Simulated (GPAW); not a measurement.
**Energy-loss spectra of Ta at finite momentum**

Wanted: the plasmon energy of Ta and how it moves with q.

Main program and level: GPAW 26.7.0; DFT, PBE, plane-wave PAW (GPAW data sets), scalar-relativistic, RPA, finite momentum transfer.

Most raw output is cut from this account.

## (1) The starting structure

The structure is cubic, space group Im-3m (No. 229). The conventional cell has a = 3.303 Å, b = 3.303 Å, c = 3.303 Å, α = 90.00°, β = 90.00°, γ = 90.00°. Nearest to Ta lie 8 Ta at 2.86 Å.

Structure file:

```cif
data_structure
_symmetry_space_group_name_H-M 'P 1'
_symmetry_Int_Tables_number 1
_cell_length_a 2.8601
_cell_length_b 2.8601
_cell_length_c 2.8601
_cell_angle_alpha 109.471
_cell_angle_beta 109.471
_cell_angle_gamma 109.471
_cell_volume 18.01
loop_
_atom_site_label
_atom_site_type_symbol
_atom_site_fract_x
_atom_site_fract_y
_atom_site_fract_z
_atom_site_occupancy
Ta1 Ta 0.00000 0.00000 0.00000 1
```

## (2) Ground state

First the ground state: is it a metal or has it a gap?

This step: DFT, PBE, plane-wave PAW (GPAW data sets), scalar-relativistic, ground state (GPAW 26.7.0).

Contents of gs.py:

```python
from ase import Atoms
from ase.dft.bandgap import bandgap
from gpaw import GPAW, PW, FermiDirac

atoms = Atoms(['Ta'],
              cell=[[-1.651280000000, 1.651280000000, 1.651280000000],
                    [1.651280000000, -1.651280000000, 1.651280000000],
                    [1.651280000000, 1.651280000000, -1.651280000000]],
              scaled_positions=[[0.000000000000, 0.000000000000, 0.000000000000]],
              pbc=[True, True, True])
atoms.calc = GPAW(mode=PW(500), xc='PBE', kpts={'size': (9, 9, 9), 'gamma': True},
                  occupations=FermiDirac(0.05), maxiter=150, txt='gs.txt')
print('energy (eV)', atoms.get_potential_energy())
print('Fermi level (eV)', atoms.calc.get_fermi_level())
print('valence electrons', atoms.calc.get_number_of_electrons())
print('gap (eV)', bandgap(atoms.calc, output=None)[0])
print('direct gap (eV)', bandgap(atoms.calc, direct=True, output=None)[0])
atoms.calc.write('gs.gpw')
```

Started as:

```console
OMP_NUM_THREADS=1 python gs.py
```

Run time: 3.9 s. Hardware: 1 thread of Arm Neoverse V2, shared host; peak memory 0.12 GiB.

This step gave:

- energy: -9.844 eV
- Fermi energy: 11.87 eV
- electrons: 13

There are states at the Fermi level within the smearing, so the occupations stay smeared.

## (3) Bands for the response

At the fixed density, many empty bands are solved on the mesh of the response, since the spectrum sums over them.

This step: DFT, PBE, plane-wave PAW (GPAW data sets), scalar-relativistic, bands at fixed density (GPAW 26.7.0).

Contents of nscf.py:

```python
from ase.dft.bandgap import bandgap
from gpaw import GPAW, FermiDirac

calc = GPAW('gs.gpw').fixed_density(kpts={'size': (21, 21, 21), 'gamma': True}, nbands=25, convergence={'bands': 19},
                                    occupations=FermiDirac(0.05), txt='nscf.txt')
print('gap (eV)', bandgap(calc, output=None)[0])
print('direct gap (eV)', bandgap(calc, direct=True, output=None)[0])
print('top band over the Fermi level (eV)', min(calc.get_eigenvalues(kpt=k)[18] for k in range(len(calc.get_ibz_k_points()))) - calc.get_fermi_level())
calc.write('full.gpw', mode='all')
```

Started as:

```console
OMP_NUM_THREADS=1 python nscf.py
```

Elapsed: 32 s, on 1 thread; peak memory 0.21 GiB.

## (4) Loss at finite momentum

The inverse dielectric function at finite momentum is what electrons and inelastic X-rays measure.

This step: DFT, PBE, plane-wave PAW (GPAW data sets), scalar-relativistic, RPA, finite momentum transfer (GPAW 26.7.0).

Contents of eels.py:

```python
import numpy as np
from gpaw.response.df import DielectricFunction

df = DielectricFunction('full.gpw', frequencies={'type': 'nonlinear', 'domega0': 0.03, 'omega2': 8},
                        ecut=50,
                        eta=0.15,
                        nbands=19,
                        txt='df.txt')
for i, q_c in enumerate([[0.0476190476, 0.0000000000, 0.0000000000], [0.0952380952, 0.0000000000, 0.0000000000], [0.1428571429, 0.0000000000, 0.0000000000], [0.1904761905, 0.0000000000, 0.0000000000], [0.2857142857, 0.0000000000, 0.0000000000], [0.3333333333, 0.0000000000, 0.0000000000]]):
    df.get_eels_spectrum(xc='RPA', q_c=np.array(q_c), filename=f'eels_{i}.csv')
```

Started as:

```console
OMP_NUM_THREADS=1 python eels.py
```

It took 2 min on 1 thread; peak memory 0.2 GiB.

Numbers from this step:

```
centre of weight of the strongest loss peak in the window : 22.57 eV
```

The momentum lies along (0.00, 0.71, 0.71); shown as far as the bands summed reach, 29 eV. Loss function −Im 1/ε(q,E) against energy loss; read off at these points:

| energy loss (eV) | q = 0.13 Å⁻¹ | q = 0.26 Å⁻¹ | q = 0.38 Å⁻¹ | q = 0.51 Å⁻¹ | q = 0.77 Å⁻¹ | q = 0.90 Å⁻¹ |
| --- | --- | --- | --- | --- | --- | --- |
| 0.0 | 0 | 0 | 0 | 0 | 0 | 0 |
| 1.0 | 0.00848 | 0.0140 | 0.0171 | 0.0198 | 0.0233 | 0.0228 |
| 2.0 | 0.0716 | 0.0504 | 0.0446 | 0.0461 | 0.0495 | 0.0512 |
| 3.0 | 0.0590 | 0.0619 | 0.0522 | 0.0502 | 0.0441 | 0.0464 |
| 4.0 | 0.0712 | 0.0679 | 0.0671 | 0.0629 | 0.0724 | 0.0809 |
| 5.0 | 0.0497 | 0.0545 | 0.0616 | 0.0734 | 0.0998 | 0.110 |
| 6.0 | 0.0531 | 0.0579 | 0.0713 | 0.0838 | 0.107 | 0.123 |
| 7.0 | 0.0885 | 0.0946 | 0.102 | 0.108 | 0.140 | 0.144 |
| 8.0 | 0.178 | 0.170 | 0.163 | 0.146 | 0.165 | 0.166 |
| 9.0 | 0.196 | 0.221 | 0.234 | 0.244 | 0.227 | 0.228 |
| 10.0 | 0.228 | 0.229 | 0.284 | 0.331 | 0.354 | 0.337 |
| 11.0 | 0.275 | 0.273 | 0.278 | 0.316 | 0.341 | 0.340 |
| 12.0 | 0.313 | 0.324 | 0.301 | 0.276 | 0.315 | 0.333 |
| 13.0 | 0.374 | 0.366 | 0.353 | 0.314 | 0.298 | 0.294 |
| 14.0 | 0.402 | 0.372 | 0.333 | 0.328 | 0.294 | 0.287 |
| 15.0 | 0.362 | 0.357 | 0.363 | 0.362 | 0.334 | 0.313 |
| 16.0 | 0.362 | 0.403 | 0.418 | 0.394 | 0.362 | 0.338 |
| 17.0 | 0.458 | 0.454 | 0.495 | 0.490 | 0.448 | 0.421 |
| 18.0 | 0.459 | 0.484 | 0.525 | 0.548 | 0.539 | 0.522 |
| 19.0 | 0.847 | 0.823 | 0.788 | 0.743 | 0.695 | 0.694 |
| 20.0 | 1.61 | 1.53 | 1.45 | 1.32 | 1.14 | 0.963 |
| 21.0 | 2.15 | 1.99 | 1.88 | 1.71 | 1.45 | 1.22 |
| 22.0 | 3.92 | 3.70 | 3.23 | 2.59 | 1.79 | 1.52 |
| 22.4 | 4.50 | 4.36 | 3.80 | 3.16 | 2.04 | 1.64 |
| 22.7 | 4.81 | 4.08 | 3.93 | 3.47 | 2.17 | 1.90 |
| 22.9 | 4.59 | 3.79 | 3.84 | 3.50 | 2.30 | 1.96 |
| 23.0 | 4.27 | 3.69 | 3.68 | 3.42 | 2.35 | 1.98 |
| 24.0 | 2.34 | 2.49 | 2.71 | 2.28 | 2.11 | 1.69 |
| 25.0 | 1.24 | 1.31 | 1.48 | 1.69 | 1.63 | 1.51 |
| 26.0 | 0.572 | 0.638 | 0.797 | 0.935 | 1.30 | 1.35 |
| 27.0 | 0.330 | 0.367 | 0.446 | 0.530 | 0.802 | 0.945 |
| 28.0 | 0.227 | 0.268 | 0.339 | 0.419 | 0.651 | 0.697 |

The loss function −Im 1/ε(q,E) (q = 0.13 Å⁻¹) has its highest peak at 22.7 eV.

## (5) Summary of results

| Property | Result |
| --- | --- |
| centre of weight of the strongest loss peak in the window (loss at finite momentum, q = 0.13 per Å) | 22.6 eV |

In words: At q = 0.13 Å⁻¹ the loss function has distinct maxima near 22.7 eV. Loss at finite momentum: the centre of weight of the main loss peak, taken over the points above half height, moves from 22.6 eV at q = 0.13 Å⁻¹ to 23.6 eV at 0.90 Å⁻¹. Heights and fine structure depend on the k-mesh and the broadening typed. Spin-orbit coupling is left out although heavy atoms are present. The window ends at 29 eV, and stronger loss can lie above it. 

[Machine, clock and banner lines and Python warnings are left out of the logs.]

[Logs are printed without paths, hosts, clocks, repeated set-up lines and the standing remarks that a program may print on its own settings, such as how far it seeks lower states.]

[Hosts, paths, dates, database ids (printed as entryN), source tags and the programs' standing remarks are cut or masked in the printed files.]
